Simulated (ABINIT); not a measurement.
# Cs2SnBr6 (Fm-3m): changed settings of a GW run in ABINIT

What do changed inputs do to GW on Cs2SnBr6 (Fm-3m)?

Program: ABINIT 10.8.3. Level of theory: LDA and many-body steps on it, plane waves. Results are calculated unless marked as measured.

Most raw output is cut from this account.

### Step 1. The starting structure

The structure is cubic, space group Fm-3m (No. 225). The conventional cell has a = 10.826 Å, b = 10.826 Å, c = 10.826 Å, α = 90.00°, β = 90.00°, γ = 90.00°. Nearest to Cs lie 12 Br at 3.83 Å. Nearest to Sn lie 6 Br at 2.61 Å. Nearest to Br lie 1 Sn at 2.61 Å and 4 Cs at 3.83 Å. Farther neighbours and most contacts between anions are not listed.

 The runs that relaxed it are not among those shown. Spin-orbit coupling is left out unless a step names it.

### Step 2. Screening, 2×2×2 mesh, 233 bands, screening to 108.8 eV

This step: ABINIT 10.8.3; RPA screening on LDA, plane waves, norm-conserving pseudopotentials.

The RPA dielectric matrix is built and inverted for each q.

The input, run.abi:

```
acell 3*1.0 Angstrom
rprim 
  0.000000000000 5.413250000000 5.413250000000
  5.413250000000 0.000000000000 5.413250000000
  5.413250000000 5.413250000000 -0.000000000000
ntypat 3
znucl 55 50 35
natom 9
typat 1 1 2 3 3 3 3 3 3
xred 
  0.750000000000 0.750000000000 0.750000000000
  0.250000000000 0.250000000000 0.250000000000
  -0.000000000000 0.000000000000 0.000000000000
  0.241484632260 0.241484632260 0.758515367740
  0.758515367740 0.758515367740 0.241484632260
  0.758515367740 0.241484632260 0.241484632260
  0.241484632260 0.758515367740 0.241484632260
  0.241484632260 0.758515367740 0.758515367740
  0.758515367740 0.241484632260 0.758515367740
pp_dirpath "pseudos"
pseudos "Cs.upf, Sn.upf, Br.upf"
ecut 32
ngkpt 2 2 2
nshiftk 1
shiftk 0 0 0
kptopt 1
chksymbreak 0
istwfk *1
occopt 1
irdwfk 1
optdriver 3
nband 233
ecuteps 4
inclvkb 2
awtr 1
symchi 1
indata_prefix "in"
outdata_prefix "out"
tmpdata_prefix "tmp"
```

Started as:

```
> OMP_NUM_THREADS=1 mpirun -n 8 abinit run.abi > log
```

The job ended after 2 min (8 MPI ranks of Arm Neoverse V2, shared host; peak memory 7.1 GiB; 16 min of CPU time).

This step gave:

* ε∞ with local fields, on this mesh, along the program's q direction: 4.186
* the same without local fields: 5.168
* plasma frequency: 17.93 eV
* plane waves in the screening matrix: 869

Local fields lower ε∞ by 19 %. On a Γ-centred mesh this coarse the value itself is usually too large, while a short band sum pulls it down.

### Step 3. Base

The self-energy is evaluated for the states that the input lists, and the levels follow from it, in one-shot runs by the linearised quasiparticle equation.

This step: G0W0 on LDA, plane waves, norm-conserving pseudopotentials.

Edit run.abi of step 2 so:

```diff
@@ -30,8 +30,15 @@
 irdwfk 1
-optdriver 3
+optdriver 4
 nband 233
+gwcalctyp 0
+ecutsigx 32
+symsigma 1
+nkptgw 1
+kptgw 
+  0.0000000000 0.0000000000 0.0000000000
+bdgw 
+  35 39
 ecuteps 4
-inclvkb 2
-awtr 1
-symchi 1
+irdscr 1
+ppmodel 1
 indata_prefix "in"
```

Wall time 19 s (8 MPI ranks); peak memory 4.6 GiB; 2.5 min of CPU time.

Numbers from this step:

```
G0W0 gap on the points computed              : 3.048 eV
starting gap on the mesh                     : 1.192 eV
k of the valence top                         : 0, 0, 0
k of the conduction bottom                   : 0, 0, 0
Z at the valence top                         : 0.799
Z at the conduction bottom                   : 0.818
least direct G0W0 gap on the computed points : 3.048 eV
```

The gap on the mesh goes from 1.19 eV to 3.05 eV, a correction of +1.86 eV.

### Step 4. No symmetry in the self-energy

Edit run.abi of step 3 so:

```diff
@@ -34,3 +34,3 @@
 ecutsigx 32
-symsigma 1
+symsigma 0
 nkptgw 1
```

Run time: 43 s. Hardware: 8 MPI ranks; peak memory 4.6 GiB; 5.7 min of CPU time.

Numbers from this step:

| Quantity | Value |
| --- | --- |
| G0W0 gap on the points computed | 3.047 eV |
| starting gap on the mesh | 1.192 eV |
| k of the valence top | 0, 0, 0 |
| k of the conduction bottom | 0, 0, 0 |
| Z at the valence top | 0.799 |
| Z at the conduction bottom | 0.818 |
| least direct G0W0 gap on the computed points | 3.047 eV |

Against G0W0 in ABINIT (2×2×2 mesh, 233 bands, screening to 108.8 eV, Godby-Needs plasmon pole), the gap moves by −0.001 eV.

### Step 5. Broadening of the poles

Edit run.abi of step 4 so:

```diff
@@ -34,3 +34,3 @@
 ecutsigx 32
-symsigma 0
+symsigma 1
 nkptgw 1
@@ -43,2 +43,3 @@
 ppmodel 1
+zcut 0.01 eV
 indata_prefix "in"
```

Run time: 19 s. Hardware: 8 MPI ranks; peak memory 4.5 GiB.

This step gave:

```yaml
g0w0_gap_on_the_points_computed: 3.048 eV
starting_gap_on_the_mesh: 1.192 eV
k_of_the_valence_top: 0, 0, 0
k_of_the_conduction_bottom: 0, 0, 0
least_direct_g0w0_gap_on_the_computed_points: 3.048 eV
```

Against G0W0 in ABINIT (2×2×2 mesh, 233 bands, screening to 108.8 eV, Godby-Needs plasmon pole), the gap moves by +0.000 eV.

### Step 6. Smaller part of the screening matrix

Edit run.abi of step 5 so:

```diff
@@ -40,6 +40,5 @@
   35 39
-ecuteps 4
+ecuteps 2
 irdscr 1
 ppmodel 1
-zcut 0.01 eV
 indata_prefix "in"
```

Run time: 6.8 s. Hardware: 8 MPI ranks; peak memory 2.8 GiB; 53 s of CPU time.

This step gave:

```
G0W0 gap on the points computed              : 3.002 eV
starting gap on the mesh                     : 1.192 eV
k of the valence top                         : 0, 0, 0
k of the conduction bottom                   : 0, 0, 0
Z at the valence top                         : 0.805
Z at the conduction bottom                   : 0.823
least direct G0W0 gap on the computed points : 3.002 eV
```

### Step 7. Exchange cutoff

Edit run.abi of step 6 so:

```diff
@@ -33,3 +33,3 @@
 gwcalctyp 0
-ecutsigx 32
+ecutsigx 9.6
 symsigma 1
@@ -40,3 +40,3 @@
   35 39
-ecuteps 2
+ecuteps 4
 irdscr 1
```

The job ended after 19 s (8 MPI ranks; peak memory 4.3 GiB; 2.5 min of CPU time).

This step gave:

```yaml
g0w0_gap_on_the_points_computed: 3.051 eV
starting_gap_on_the_mesh: 1.192 eV
k_of_the_valence_top: 0, 0, 0
k_of_the_conduction_bottom: 0, 0, 0
z_at_the_valence_top: 0.799
z_at_the_conduction_bottom: 0.818
least_direct_g0w0_gap_on_the_computed_points: 3.051 eV
```

### Step 8. A keyword of another program

Edit run.abi of step 7 so:

```diff
@@ -33,3 +33,3 @@
 gwcalctyp 0
-ecutsigx 9.6
+ecutsigx 32
 symsigma 1
@@ -43,2 +43,3 @@
 ppmodel 1
+ENCUTGW 100
 indata_prefix "in"
```

The job ended after 0.79 s (8 MPI ranks; peak memory 0.05 GiB).

The run stopped with an error after 0.79 s.

The program's words: Found token: `ENCUTGW` in the input file. This name is not one of the registered input variable names (see Action: check your input file. Perhaps you mistyped the input variable, or specified "img", although this was not permitted for this input variable.

The fault put into this input: a keyword of another program.

### Step 9. Screening cutoff above the file's

Edit run.abi of step 8 so:

```diff
@@ -40,6 +40,5 @@
   35 39
-ecuteps 4
+ecuteps 16
 irdscr 1
 ppmodel 1
-ENCUTGW 100
 indata_prefix "in"
```

Elapsed: 19 s, on 8 MPI ranks; peak memory 4.5 GiB; 2.5 min of CPU time.

The run ended normally, though the input holds a fault or crude settings.

The fault put into this input: screening cutoff above the file's. It printed a gap of 3.05 eV, the value of the sound run: the program fell back on what its files hold, so an unchanged gap is no proof of convergence.

### Step 10. Side by side

Times are wall times on 8 MPI ranks of Arm Neoverse V2, shared host, good to a factor of about two. A run's time includes the screening step that it read.

| run | mesh | bands | screening cutoff (eV) | DFT gap (eV) | gap on the mesh (eV) | direct (eV) | ε∞ used | time |
| --- | --- | --- | --- | --- | --- | --- | --- | --- |
| base | 2×2×2 | 233 | 108.8 | 1.192 | 3.048 | 3.048 | 4.19 | 2.3 min |
| no symmetry in the self-energy | 2×2×2 | 233 | 108.8 | 1.192 | 3.047 | 3.047 | 4.19 | 2.7 min |
| broadening of the poles | 2×2×2 | 233 | 108.8 | 1.192 | 3.048 | 3.048 | 4.19 | 2.3 min |
| smaller part of the screening matrix | 2×2×2 | 233 | 54.4 | 1.192 | 3.002 | 3.002 | 4.19 | 2.1 min |
| exchange cutoff | 2×2×2 | 233 | 108.8 | 1.192 | 3.051 | 3.051 | 4.19 | 2.3 min |

### Step 11. What came out

```yaml
base: 3.048 eV
no_symmetry_in_the_self_energy: 3.047 eV
broadening_of_the_poles: 3.048 eV
smaller_part_of_the_screening_matrix: 3.002 eV
exchange_cutoff: 3.051 eV
known_limits: not at the basis limit; exchange with frozen shells missing; no spin-orbit coupling; coarse k mesh
```

In words: No symmetry in the self-energy: no change against base (keys changed: symsigma). Broadening of the poles: no change against base (keys changed: zcut). Smaller part of the screening matrix: −0.046 eV against base (keys changed: ecuteps). Exchange cutoff: +0.003 eV against base (keys changed: ecutsigx). Bands and cutoff are finite, so the gap is not at the basis limit. The miss can reach some tenths of an eV and take either sign; the mesh is an error of its own. In the G0W0 runs levels were corrected at 1 k point alone, so a gap called «on the mesh» is the least over those, and an edge elsewhere would be missed. The 2×2×2 mesh is coarse for this cell, which bears on the long-range parts of exchange and screening. The norm-conserving file of at least one element keeps a d shell over frozen s and p shells of the same row. Exchange with those shells is missing from the self-energy, an error of 0.3 to 0.9 eV in cases checked, whose sign depends on which edge lies on those atoms. The many-body steps are scalar-relativistic: spin-orbit coupling is not in them.

[Paths, hosts, dates, memory and timing lines, banners, echoed tables and standing remarks are left out of the program output.]

[Logs are printed without paths, hosts, clocks, repeated set-up lines and the standing remarks that a program may print on its own settings, such as how far it seeks lower states.]

[Runs of the session that timed out or met a known fault of the program may be left out.]

[Hosts, paths, dates, database ids (printed as entryN), source tags and the programs' standing remarks are cut or masked in the printed files.]

[G0W0 gaps are taken among the corrected bands and points alone; a level outside them can change the order at an edge.]

[Where the unnamed code stands beside ABINIT at settings called matched, ABINIT's density can come from a denser mesh and the files from another edition; pairs whose starting gaps differed by over 0.03 eV were left out, so agreement reads better than it is.]
